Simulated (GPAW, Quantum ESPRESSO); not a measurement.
# Core-hole calculation of the C K edge in TaC (Fm-3m), part 2 of 5

Do two independent programs agree on the C K edge of TaC (Fm-3m)? The same cell and functional are run with XSpectra and with GPAW.

Quantum ESPRESSO 7.5 and GPAW 26.7.0; core-hole supercells, plane-wave PAW LDA.

So far. Step 2 (The field without a hole (Quantum ESPRESSO)): The mesh shows no gap, so the system is treated as a metal and the core electron is put at the Fermi level (neutral cell). Step 3 (Spectrum without a core hole, C atom 2 (Quantum …): Main maxima below 24 eV (height): 3.6 eV (1.34), 6.4 eV (0.86), 8.4 eV (1.19), 10.0 eV (1.94), 12.7 eV (2.11) and 16.7 eV (0.86).

The database entry behind the starting cell differs from later determinations by our own check (0.1 to 0.3 % short, probably kX units), so it need not match the best structure at ambient conditions.

## Step 6: The atom with a core hole (Quantum ESPRESSO)

Level of this step: all-electron atom with a core hole and its PAW potential, LDA, scalar-relativistic (Quantum ESPRESSO).

The final state has one core electron fewer, so a PAW data set is made for an atom with that hole.

Contents of C.lda-n-kjpaw-1sch.ld1.in:

```
&input
   title='C', zed=6., rel=1, iswitch=3, dft='PZ',
   config='1s1 2s2 2p3'
/
&inputp
   file_pseudopw='C.lda-n-kjpaw-1sch.UPF', author='',
   lpaw=.true.,
   pseudotype=3,
   lloc=-1,
   rcloc=0.9,
   which_augfun='PSQ',
   rmatch_augfun_nc=.true.,
   nlcc=.true.,
   new_core_ps=.true.,
   rcore=0.7,
   tm=.true.,
   zval=5,
   lgipaw_reconstruction=.true., use_paw_as_gipaw=.true.
/
4
2S  1  0  2.00  0.00  1.00  1.20  0.0
2S  1  0  0.00  3.00  1.00  1.20  0.0
2P  2  1  3.00  0.00  0.90  1.40  0.0
2P  2  1  0.00  0.05  0.90  1.40  0.0
```

Launch:

```
$ ld1.x < C.lda-n-kjpaw-1sch.ld1.in > C.lda-n-kjpaw-1sch.ld1.out
```

Output:

```text
     [... banner and references ...]
PAW data will be used for GIPAW calculation
     --------------------------- All-electron run ----------------------------

     C
     scalar relativistic calculation

     atomic number is  6.00
     dft =PZ   lsd =0 sic =0 latt =0  beta=0.20 tr2=1.0E-14
     Exchange-correlation= PZ
                           (   1   1   0   0   0   0   0)
     mesh =1073 r(mesh) = 100.30751 a.u. xmin = -7.00 dx = 0.01250
     1 Ry =  13.60569312 eV, c = 137.03599908

     n l     nl                  e(Ry)          e(Ha)          e(eV)
     1 0     1S 1( 1.00)       -23.2328       -11.6164      -316.0979
     2 0     2S 1( 2.00)        -1.1818        -0.5909       -16.0797
     2 1     2P 1( 3.00)        -0.5717        -0.2859        -7.7784

     final scf error:  6.3E-15 reached in  32 iterations

     Etot =     -53.774043 Ry,     -26.887022 Ha,    -731.633133 eV

     Ekin =      53.372641 Ry,      26.686321 Ha,     726.171780 eV
     Encl =    -128.611913 Ry,     -64.305957 Ha,   -1749.854222 eV
     Eh   =      28.740609 Ry,      14.370304 Ha,     391.035902 eV
     Exc  =      -7.275380 Ry,      -3.637690 Ha,     -98.986593 eV

     normalization and overlap integrals

     s(1S/1S) =  1.000000  <r> =   0.2594  <r2> =    0.0906  r(max) =   0.1688
     s(1S/2S) = -0.000134
     s(2S/2S) =  1.000000  <r> =   1.4319  <r2> =    2.4901  r(max) =   1.1005
     s(2P/2P) =  1.000000  <r> =   1.4619  <r2> =    2.8072  r(max) =   0.9712

     ------------------------ End of All-electron run ------------------------

     --------------------- Generating PAW atomic setup --------------------

      Generating local potential from pseudized AE potential:
      Matching radius rcloc =   0.9000

[...]
(   1   1   0   0   0   0   0)
     mesh =1073 r(mesh) = 100.30751 a.u. xmin = -7.00 dx = 0.01250
     1 Ry =  13.60569312 eV, c = 137.03599908

     n l     nl                  e(Ry)          e(Ha)          e(eV)
[...]
final scf error:  6.3E-15 reached in  32 iterations

     Etot =     -53.774043 Ry,     -26.887022 Ha,    -731.633133 eV

     Ekin =      53.372641 Ry,      26.686321 Ha,     726.171780 eV
     Encl =    -128.611913 Ry,     -64.305957 Ha,   -1749.854222 eV
     Eh   =      28.740609 Ry,      14.370304 Ha,     391.035902 eV
     Exc  =      -7.275380 Ry,      -3.637690 Ha,     -98.986593 eV

     normalization and overlap integrals

     s(1S/1S) =  1.000000  <r> =   0.2594  <r2> =    0.0906  r(max) =   0.1688
     s(1S/2S) = -0.000134
     s(2S/2S) =  1.000000  <r> =   1.4319  <r2> =    2.4901  r(max) =   1.1005
     s(2P/2P) =  1.000000  <r> =   1.4619  <r2> =    2.8072  r(max) =   0.9712

     ------------------------ End of All-electron run ------------------------

     ---------------------- Testing the pseudopotential ----------------------

     C
     scalar relativistic calculation

     atomic number is  6.00   valence charge is  5.00
     dft = SLA  PZ   NOGX NOGC   lsd =0 sic =0 latt =0  beta=0.20 tr2=1.0E-14
     mesh =1073 r(mesh) = 100.30751 xmin = -7.00 dx = 0.01250

     n l     nl             e AE (Ry)        e PS (Ry)    De AE-PS (Ry)
     1 0     2S   1( 2.00)       -1.18184       -1.18185        0.00001
     2 1     2P   1( 3.00)       -0.57170       -0.57171        0.00000

     eps = 2.8E-17  iter =  4

     Etot =     -53.774043 Ry,     -26.887022 Ha,    -731.633133 eV
     Etotps =   -21.421566 Ry,     -10.710783 Ha,    -291.455247 eV

     Ekin =      19.252164 Ry,       9.626082 Ha,     261.939038 eV
     Encl =     -49.305716 Ry,     -24.652858 Ha,    -670.838446 eV
     Ehrt =      15.907365 Ry,       7.953682 Ha,     216.430725 eV
     Ecxc =      -7.275378 Ry,      -3.637689 Ha,     -98.986565 eV
     (Ecc =      -0.299787 Ry,      -0.149894 Ha,      -4.078811 eV)

     ---------------------- End of pseudopotential test ----------------------
```

Wall time 0.67 s (1 MPI rank of Arm Neoverse V1, shared host); peak memory 0.12 GiB.

Removing the core electron and adding it to the valence shell costs the free atom 287.2 eV.

## Step 7: Supercell with XCH, C atom 2 (Quantum ESPRESSO)

The holes are 7.0 Å apart. The excited electron is kept in the cell, where it fills the lowest empty states and screens the hole.

Contents of scf.in:

```
&control
   calculation='scf', prefix='x', pseudo_dir='../pp', outdir='tmp', tprnfor=.true.
/
&system
   ibrav=0, nat=26, ntyp=3, nbnd=137
   ecutwfc=43, ecutrho=400
   occupations='smearing', smearing='mv', degauss=0.015
/
&electrons
   conv_thr=2.6e-07, electron_maxstep=120
   mixing_beta=0.5
/
ATOMIC_SPECIES
Ta 1.0 Ta.lda-spn-kjpaw.UPF
C0 1.0 C.lda-n-kjpaw-1sch.UPF
C 1.0 C.lda-n-kjpaw.UPF
CELL_PARAMETERS angstrom
  -2.22300000 6.66900000 0.00000000
  6.66900000 0.00000000 2.22300000
  0.00000000 -2.22300000 -6.66900000
ATOMIC_POSITIONS crystal
Ta   0.00000000 0.00000000 0.00000000
Ta   0.38461538 0.46153846 0.15384615
Ta   0.15384615 0.38461538 0.46153846
Ta   0.46153846 0.15384615 0.38461538
Ta   0.76923077 0.92307692 0.30769231
Ta   0.23076923 0.07692308 0.69230769
Ta   0.53846154 0.84615385 0.61538462
Ta   0.07692308 0.69230769 0.23076923
Ta   0.84615385 0.61538462 0.53846154
Ta   0.69230769 0.23076923 0.07692308
Ta   0.30769231 0.76923077 0.92307692
Ta   0.61538462 0.53846154 0.84615385
Ta   0.92307692 0.30769231 0.76923077
C0   0.26923077 0.42307692 0.80769231
C    0.65384615 0.88461538 0.96153846
C    0.42307692 0.80769231 0.26923077
C    0.73076923 0.57692308 0.19230769
C    0.03846154 0.34615385 0.11538462
C    0.50000000 0.50000000 0.50000000
C    0.80769231 0.26923077 0.42307692
C    0.34615385 0.11538462 0.03846154
C    0.11538462 0.03846154 0.34615385
C    0.96153846 0.65384615 0.88461538
C    0.57692308 0.19230769 0.73076923
C    0.88461538 0.96153846 0.65384615
C    0.19230769 0.73076923 0.57692308
K_POINTS automatic
4 4 4 0 0 0
```

Launch:

```
$ OMP_NUM_THREADS=1 mpirun --oversubscribe --bind-to none -np 4 pw.x -nk 4 -in scf.in > scf.out
```

Output:

```text
     [... banner and references ...]
[banner, memory and clock lines left out]
NOTICE: Bravais lattice has wrong number ( 3) of symmetries - symmetries are disabled

     G-vector sticks info

     bravais-lattice index     =            0
     lattice parameter (alat)  =      13.2843  a.u.
     unit-cell volume          =    1927.4732 (a.u.)^3
     number of atoms/cell      =           26
     number of atomic types    =            3
     number of electrons       =       222.00
     number of Kohn-Sham states=          137
     kinetic-energy cutoff     =      43.0000  Ry
     charge density cutoff     =     400.0000  Ry
     scf convergence threshold =      2.6E-07
     mixing beta               =       0.5000
     number of iterations used =            8  plain     mixing
     Exchange-correlation= SLA  PZ   NOGX NOGC
                           (   1   1   0   0   0   0   0)

     celldm(1)=  13.284289  celldm(2)=   0.000000  celldm(3)=   0.000000
     celldm(4)=   0.000000  celldm(5)=   0.000000  celldm(6)=   0.000000

     crystal axes: (cart. coord. in units of alat)
               a(1) = (  -0.316228   0.948683   0.000000 )
               a(2) = (   0.948683   0.000000   0.316228 )
               a(3) = (   0.000000  -0.316228  -0.948683 )

     reciprocal axes: (cart. coord. in units 2 pi/alat)
               b(1) = (  0.121626  1.094635 -0.364878 )
               b(2) = (  1.094635  0.364878 -0.121626 )
               b(3) = (  0.364878  0.121626 -1.094635 )

     PseudoPot. #1 for Ta:     Pseudo is Projector augmented-wave + core cor, Zval = 13.0

     ../pp/C.lda-n-kjpaw-1sch.UPF
[...]
iteration # 15     ecut=    43.00 Ry     beta= 0.50
     Davidson diagonalization with overlap
     ethr =  2.49E-10,  avg # of iterations =  2.6

     End of self-consistent calculation

          k = 0.0000 0.0000-0.0000 (  9197 PWs)   bands (ev):

   -49.0752 -49.0463 -49.0463 -49.0463 -49.0461 -49.0461 -48.9336 -48.9143
   -48.9094 -48.9094 -48.9094 -48.9094 -48.9093 -15.9425 -15.8585 -15.8585
   -15.8492 -15.8430 -15.8429 -15.8227 -15.8053 -15.8053 -15.7916 -15.7682
[...]
20.9266  22.1830  22.1830  22.2625  22.2945  22.3559  22.3559  22.7670
    22.7671  22.8634  22.8973  22.9427  22.9434  22.9518  22.9600  22.9608
    22.9836

     [... bands of 35 further k-points ...]

     the Fermi energy is    19.7591 ev

!    total energy              =   -9451.60269978 Ry
     total all-electron energy =   -406452.836365 Ry
     estimated scf accuracy    <       0.00000006 Ry
     smearing contrib. (-TS)   =      -0.00058483 Ry
     internal energy E=F+TS    =   -9451.60211495 Ry

     The total energy is F=E-TS. E is the sum of the following terms:
     one-electron contribution =     -48.76724739 Ry
     hartree contribution      =     182.95212314 Ry
     xc contribution           =    -588.18175620 Ry
     ewald contribution        =   -1495.74945357 Ry
     one-center paw contrib.   =   -7501.85578094 Ry

     convergence has been achieved in  15 iterations

     Forces acting on atoms (cartesian axes, Ry/au):

     atom    1 type  1   force =    -0.00068229   -0.00263864   -0.00261097
     atom    2 type  1   force =    -0.00167824    0.00143791   -0.02764478
     atom    3 type  1   force =     0.00169535   -0.00143528    0.02764005
[...]
atom   25 type  3   force =     0.00208192    0.00284762   -0.00112098
     atom   26 type  3   force =     0.00178312    0.00034476   -0.00351823

     Total force =     0.069831     Total SCF correction =     0.000603

     XML data file, charge density, pseudopotentials, collected wavefunctions
```

It took 11 min on 4 MPI ranks; peak memory 0.59 GiB; 45 min of CPU time.

Energy with the hole: -5530072.561 eV, cores included.

(Part 2 of 5 ends here.)

[Banner, clock and machine lines of the logs are left out without a mark of their own.]

[Logs are printed without paths, hosts, clocks, repeated set-up lines and the standing remarks that a program may print on its own settings, such as how far it seeks lower states.]

[Hosts, paths, dates, database ids (printed as entryN), source tags and the programs' standing remarks are cut or masked in the printed files.]

[Lists of maxima count a maximum above −3 eV only where it reaches 4 % of the highest in the window and stands out from its surroundings by 2 % of it (1.5 % where it reaches 55 %); shoulders and weaker maxima are passed over, and of the rest the first, up to two pre-edge ones and the few strongest are named.]
